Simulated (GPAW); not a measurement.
## A GW run on ZrSe2 (P-3m1) in GPAW, with inputs changed

A base run on ZrSe2 (P-3m1), then changed inputs.

Program: GPAW 26.7.0. Level of theory: LDA and many-body steps on it, plane waves. Results are calculated unless marked as measured.

The database entry behind the starting cell differs from later determinations by our own check (c about 0.8 % long), so it need not match the best structure at ambient conditions.

## 1. Set-up

It takes space group P-3m1 (No. 164, trigonal). Conventional cell: a = 3.798 Å, b = 3.798 Å, c = 6.192 Å, α = 90.00°, β = 90.00°, γ = 120.00°. Nearest to Zr lie 6 Se at 2.68 Å. Se has 3 Zr at 2.68 Å nearest. Farther neighbours and most contacts between anions are not listed.

Structure file:

```cif
data_structure
_symmetry_space_group_name_H-M 'P-3m1'
_symmetry_Int_Tables_number 164
_cell_length_a 3.7980
_cell_length_b 3.7980
_cell_length_c 6.1920
_cell_angle_alpha 90.000
_cell_angle_beta 90.000
_cell_angle_gamma 120.000
_cell_volume 77.35
loop_
_atom_site_label
_atom_site_type_symbol
_atom_site_symmetry_multiplicity
_atom_site_Wyckoff_symbol
_atom_site_fract_x
_atom_site_fract_y
_atom_site_fract_z
_atom_site_occupancy
Zr1 Zr 1 a 0.00000 0.00000 0.00000 1
Se1 Se 2 d 0.33333 0.66667 0.25000 1
```

The cell and positions come from the Crystallography Open Database and are kept as given unless a step says otherwise.

## 2. Base

This step: GPAW 26.7.0; G0W0 on LDA, plane waves, PAW.

Now the one-shot GW correction: screening in the RPA, then the self-energy of the levels asked for.

run.py

```python
import json
import numpy as np
from gpaw.mpi import world
from gpaw.response.g0w0 import G0W0

gw = G0W0('full.gpw',
    filename='gw',
    kpts=[0, 23],
    bands=(10, 14),
    ecut=60,
    nbands=81,
    integrate_gamma='WS',
    ppa=True)
gw.calculate()
res = {mode: {k: v for k, v in r.items() if k != 'sigma_eskwn'}
       for mode, r in gw.all_results.items()}

if world.rank == 0:
    with open('result.json', 'w') as f:
        json.dump(res, f, default=lambda x: x.tolist())
```

On the command line:

```console
> mpirun -n 4 gpaw python run.py
```

Numbers of over 12 decimals in the logs are rounded to 6 here.

Log:

```text
Using integrator: PointIntegrator
FrequencyGridDescriptor(from 0.000+0.000j to 0.000+27.211j eV, 2 points)
Nonperiodic BCs:  [False False False]
Using integrator: PointIntegrator
FrequencyGridDescriptor(from 0.000+0.000j to 0.000+27.211j eV, 2 points)
Nonperiodic BCs:  [False False False]
  ___  _ _ _
 |   || | | |
 | | || | | |
 |__ ||_____|
 |___|

BZ k-points: Symmetries present (total): 12

  [... matrices ...]
144 k-points: 6 x 6 x 4 Monkhorst-Pack grid + [1/12,1/12,1/8]
24 k-points in the irreducible part of the Brillouin zone
       k-points in crystal coordinates                weights
   0:     0.00000000    0.00000000    0.00000000          1/144
   1:     0.00000000    0.00000000    0.25000000          2/144
   2:     0.00000000    0.00000000    0.50000000          1/144
   3:     0.16666667    0.00000000   -0.25000000          6/144
   4:     0.16666667    0.00000000    0.00000000          6/144
   5:     0.16666667    0.00000000    0.25000000          6/144
   6:     0.16666667    0.00000000    0.50000000          6/144
   7:     0.33333333   -0.16666667    0.00000000          6/144
   8:     0.33333333   -0.16666667    0.25000000         12/144
   9:     0.33333333   -0.16666667    0.50000000          6/144
          ...
  23:     0.50000000    0.50000000    0.50000000          3/144

Distributing spins, k-points and bands (1 x 2 x 4) over 4 processes
Number of blocks: 1

Quasi particle states:
k-points (IBZ indices): [0, 23]
Band range: (10, 14)
  [... matrices ...]
Computational parameters:
Plane wave cut-off: 60 eV
Number of bands: 81
Coulomb cutoff: None
Broadening: 0.1 eV

fxc modes: GW
Kernel: RPA
Using Godby-Needs plasmon-pole approximation:
  Fitting energy: i*E0, E0 = 1.000 Hartree
Summing all q:

Calculating screened Coulomb potential
No Coulomb truncation
FrequencyGridDescriptor(from 0.000+0.000j to 0.000+27.211j eV, 2 points)
Removing empty qpoint cache files...

Calculating chi0 body with:
    Ground state adapter containing:
    Number of spins: 1
    Number of kpoints: 144
    Number of irreducible kpoints: 24
    Number of completely occupied states: 12
    Number of partially occupied states: 12
    Occupied states memory: 2.34375 M / cpu

    Linear response parametrization:
    q_c: [1.3877787807814457e-17, 1.3877787807814457e-17, 0.0]
    Number of frequency points: 2
    Planewave cutoff: 60.0
    Number of bands: 81
    Number of planewaves: 97
    Broadening (eta): 1e-06
    comm.size: 4
    kncomm.size: 4
    blockcomm.size: 1

    Memory estimate of potentially large arrays:
        chi0_wGG: 0.287140 M / cpu
Integrating chi0 body.

Symmetries of q_c:
    Direct symmetries (Uq -> q): 12
    Indirect symmetries (TUq -> q): 0
In total 12 allowed symmetries.

  [... matrices ...]
24 groups of equivalent kpoints. 83.333333% reduction.

Integral kind: response function
Integrating chi0 head and wings.

Symmetries of q_c:
    Direct symmetries (Uq -> q): 12
    Indirect symmetries (TUq -> q): 0
In total 12 allowed symmetries.

  [... matrices ...]
24 groups of equivalent kpoints. 83.333333% reduction.

Integral kind: response function wings

Calculating chi0 body with:
    Ground state adapter containing:
    Number of spins: 1
    Number of kpoints: 144
    Number of irreducible kpoints: 24
    Number of completely occupied states: 12
    Number of partially occupied states: 12
[... the further q-points ...]

Results:
f:      Occupation numbers
eps:     KS-eigenvalues [eV]
vxc:     KS vxc [eV]
exx:     Exact exchange [eV]
sigma:   Self-energies [eV]
dsigma:  Self-energy derivatives
Z:       Renormalization factors
qp:      QP-energies [eV]

k-point 0 (0): (0.000, 0.000, 0.000)                GW
band       f     eps     vxc     exx   sigma  dsigma       Z      qp
                                                                   GW
  10   1.000   5.303 -16.066 -17.461   1.680  -0.268   0.788   5.528
  11   1.000   5.353 -15.796 -17.313   1.785  -0.270   0.787   5.564
  12   0.000   6.321 -16.225 -10.600  -4.126  -0.281   0.781   7.490
  13   0.000   6.321 -16.225 -10.600  -4.127  -0.281   0.781   7.490

k-point 1 (23): (0.500, 0.500, 0.500)                GW
band       f     eps     vxc     exx   sigma  dsigma       Z      qp
                                                                   GW
  10   1.000   4.305 -15.476 -17.514   2.126  -0.276   0.784   4.374
  11   1.000   4.380 -15.356 -17.366   2.112  -0.279   0.782   4.460
  12   0.000   5.639 -14.785  -9.973  -3.618  -0.272   0.786   6.578
  13   0.000   7.775 -17.949 -10.989  -5.099  -0.296   0.772   9.211
```

The job ended after 60 s (4 MPI ranks of Intel Xeon 6975P-C (Granite Rapids), shared host; peak memory 1.6 GiB).

Numbers from this step:

- G0W0 gap on the points computed: 1.015 eV
- least direct G0W0 gap on the computed points: 1.926 eV
- Z at the valence top: 0.7873
- Z at the conduction bottom: 0.7864
- starting gap on the mesh: 0.2860 eV
- k of the valence top: 0, 0, 0
- k of the conduction bottom: 0.5, 0.5, 0.5

The gap on the mesh goes from 0.29 eV to 1.01 eV, a correction of +0.73 eV.

## 3. Fit frequency of the plasmon pole

run.py: that of step 2 with these lines changed.

```diff
@@ -9,6 +9,7 @@
     bands=(10, 14),
-    ecut=60,
-    nbands=81,
+    ecut=80,
+    nbands=125,
     integrate_gamma='WS',
-    ppa=True)
+    ppa=True,
+    E0=10.0)
 gw.calculate()
```

On the command line:

```console
> mpirun -n 4 gpaw python run.py
```

Log:

```text
Using integrator: PointIntegrator
FrequencyGridDescriptor(from 0.000+0.000j to 0.000+10.000j eV, 2 points)
Nonperiodic BCs:  [False False False]
Using integrator: PointIntegrator
FrequencyGridDescriptor(from 0.000+0.000j to 0.000+10.000j eV, 2 points)
Nonperiodic BCs:  [False False False]
  ___  _ _ _
 |   || | | |
 | | || | | |
 |__ ||_____|
 |___|

BZ k-points: Symmetries present (total): 12

  [... matrices ...]
144 k-points: 6 x 6 x 4 Monkhorst-Pack grid + [1/12,1/12,1/8]
24 k-points in the irreducible part of the Brillouin zone
       k-points in crystal coordinates                weights
   0:     0.00000000    0.00000000    0.00000000          1/144
   1:     0.00000000    0.00000000    0.25000000          2/144
   2:     0.00000000    0.00000000    0.50000000          1/144
[...]
9:     0.33333333   -0.16666667    0.50000000          6/144
          ...
  23:     0.50000000    0.50000000    0.50000000          3/144

Distributing spins, k-points and bands (1 x 2 x 4) over 4 processes
Number of blocks: 1

Quasi particle states:
k-points (IBZ indices): [0, 23]
Band range: (10, 14)
  [... matrices ...]
Computational parameters:
Plane wave cut-off: 80 eV
Number of bands: 125
Coulomb cutoff: None
Broadening: 0.1 eV

fxc modes: GW
Kernel: RPA
Using Godby-Needs plasmon-pole approximation:
  Fitting energy: i*E0, E0 = 0.367 Hartree
Summing all q:

Calculating screened Coulomb potential
No Coulomb truncation
FrequencyGridDescriptor(from 0.000+0.000j to 0.000+10.000j eV, 2 points)
Removing empty qpoint cache files...

Calculating chi0 body with:
    Ground state adapter containing:
    Number of spins: 1
    Number of kpoints: 144
    Number of irreducible kpoints: 24
    Number of completely occupied states: 12
[...]
q_c: [1.3877787807814457e-17, 1.3877787807814457e-17, 0.0]
    Number of frequency points: 2
    Planewave cutoff: 80.0
    Number of bands: 125
    Number of planewaves: 135
    Broadening (eta): 1e-06
    comm.size: 4
    kncomm.size: 4
    blockcomm.size: 1

    Memory estimate of potentially large arrays:
        chi0_wGG: 0.556183 M / cpu
Integrating chi0 body.

Symmetries of q_c:
    Direct symmetries (Uq -> q): 12
    Indirect symmetries (TUq -> q): 0
In total 12 allowed symmetries.

  [... matrices ...]
24 groups of equivalent kpoints. 83.333333% reduction.

Integral kind: response function
Integrating chi0 head and wings.

Symmetries of q_c:
    Direct symmetries (Uq -> q): 12
    Indirect symmetries (TUq -> q): 0
In total 12 allowed symmetries.

  [... matrices ...]
24 groups of equivalent kpoints. 83.333333% reduction.

Integral kind: response function wings

Calculating chi0 body with:
    Ground state adapter containing:
    Number of spins: 1
    Number of kpoints: 144
    Number of irreducible kpoints: 24
    Number of completely occupied states: 12
    Number of partially occupied states: 12
[... the further q-points ...]

Results:
f:      Occupation numbers
eps:     KS-eigenvalues [eV]
vxc:     KS vxc [eV]
exx:     Exact exchange [eV]
sigma:   Self-energies [eV]
dsigma:  Self-energy derivatives
Z:       Renormalization factors
qp:      QP-energies [eV]

k-point 0 (0): (0.000, 0.000, 0.000)                GW
band       f     eps     vxc     exx   sigma  dsigma       Z      qp
                                                                   GW
  10   1.000   5.303 -16.066 -17.461   1.579  -0.320   0.757   5.442
  11   1.000   5.353 -15.796 -17.313   1.688  -0.326   0.754   5.482
  12   0.000   6.321 -16.225 -10.600  -4.162  -0.343   0.745   7.410
[...]
k-point 1 (23): (0.500, 0.500, 0.500)                GW
band       f     eps     vxc     exx   sigma  dsigma       Z      qp
                                                                   GW
[...]
12   0.000   5.639 -14.785  -9.973  -3.614  -0.327   0.754   6.542
  13   0.000   7.775 -17.949 -10.989  -5.223  -0.385   0.722   9.029
```

Run time: 92 s. Hardware: 4 MPI ranks; peak memory 1.4 GiB; 6.1 min of CPU time.

This step gave:

| Item | Value |
| --- | --- |
| G0W0 gap on the points computed | 1.061 eV |
| least direct G0W0 gap on the computed points | 1.928 eV |
| Z at the valence top | 0.7540 |
| Z at the conduction bottom | 0.7538 |
| starting gap on the mesh | 0.2860 eV |
| k of the valence top | 0, 0, 0 |
| k of the conduction bottom | 0.5, 0.5, 0.5 |

Against G0W0 in GPAW (6×6×4 mesh, 81 bands, screening to 60 eV, Godby-Needs plasmon pole), the gap moves by +0.046 eV.

## 4. Bands and relbands together

run.py: that of step 3 with these lines changed.

```diff
@@ -13,3 +13,3 @@
     ppa=True,
-    E0=10.0)
+    relbands=(-1, 1))
 gw.calculate()
```

On the command line:

```console
> mpirun -n 4 gpaw python run.py
```

Log:

```text
Using integrator: PointIntegrator
FrequencyGridDescriptor(from 0.000+0.000j to 0.000+27.211j eV, 2 points)
Nonperiodic BCs:  [False False False]
Using integrator: PointIntegrator
FrequencyGridDescriptor(from 0.000+0.000j to 0.000+27.211j eV, 2 points)
Nonperiodic BCs:  [False False False]

--- the script ended with ---
ValueError: Use bands or relbands!
```

It took 12 s on 4 MPI ranks; peak memory 0.62 GiB.

The run stopped with an error after 12 s.

The program's words: ValueError: Use bands or relbands!

The fault put into this input: bands and relbands together.

## 5. Side by side

Times are wall times on 4 MPI ranks of Intel Xeon 6975P-C (Granite Rapids), shared host, good to a factor of about two.

| run | mesh | bands | screening cutoff (eV) | DFT gap (eV) | gap on the mesh (eV) | direct (eV) | time |
| --- | --- | --- | --- | --- | --- | --- | --- |
| base | 6×6×4 | 81 | 60 | 0.286 | 1.015 | 1.926 | 60 s |
| fit frequency of the plasmon pole | 6×6×4 | 125 | 80 | 0.286 | 1.061 | 1.928 | 92 s |

## 6. Outcome

```yaml
base: 1.015 eV
fit_frequency_of_the_plasmon_pole: 1.061 eV
known_limits: not at the basis limit; no spin-orbit coupling; coarse k mesh
```

In words: Fit frequency of the plasmon pole: +0.046 eV against base (keys changed: ecut_chi, nbands and E0; the shift is their joint effect). Bands and cutoff are finite, so the gap is not at the basis limit. The miss can reach some tenths of an eV and take either sign; the mesh is an error of its own. These stock PAW sets were not made for GW; the filled d or f shell of Se lies in the frozen core, which bears on start and correction. In the G0W0 runs levels were corrected at 2 k points alone, so a gap called «on the mesh» is the least over those, and an edge elsewhere would be missed. The 6×6×4 mesh is coarse for this cell, which bears on the long-range parts of exchange and screening. The many-body steps are scalar-relativistic: spin-orbit coupling is not in them.

[Paths, hosts, dates, memory and timing lines, banners, echoed tables and standing remarks are left out of the program output.]

[Logs are printed without paths, hosts, clocks, repeated set-up lines and the standing remarks that a program may print on its own settings, such as how far it seeks lower states.]

[Runs of the session that timed out or met a known fault of the program may be left out.]

[Hosts, paths, dates, database ids (printed as entryN), source tags and the programs' standing remarks are cut or masked in the printed files.]
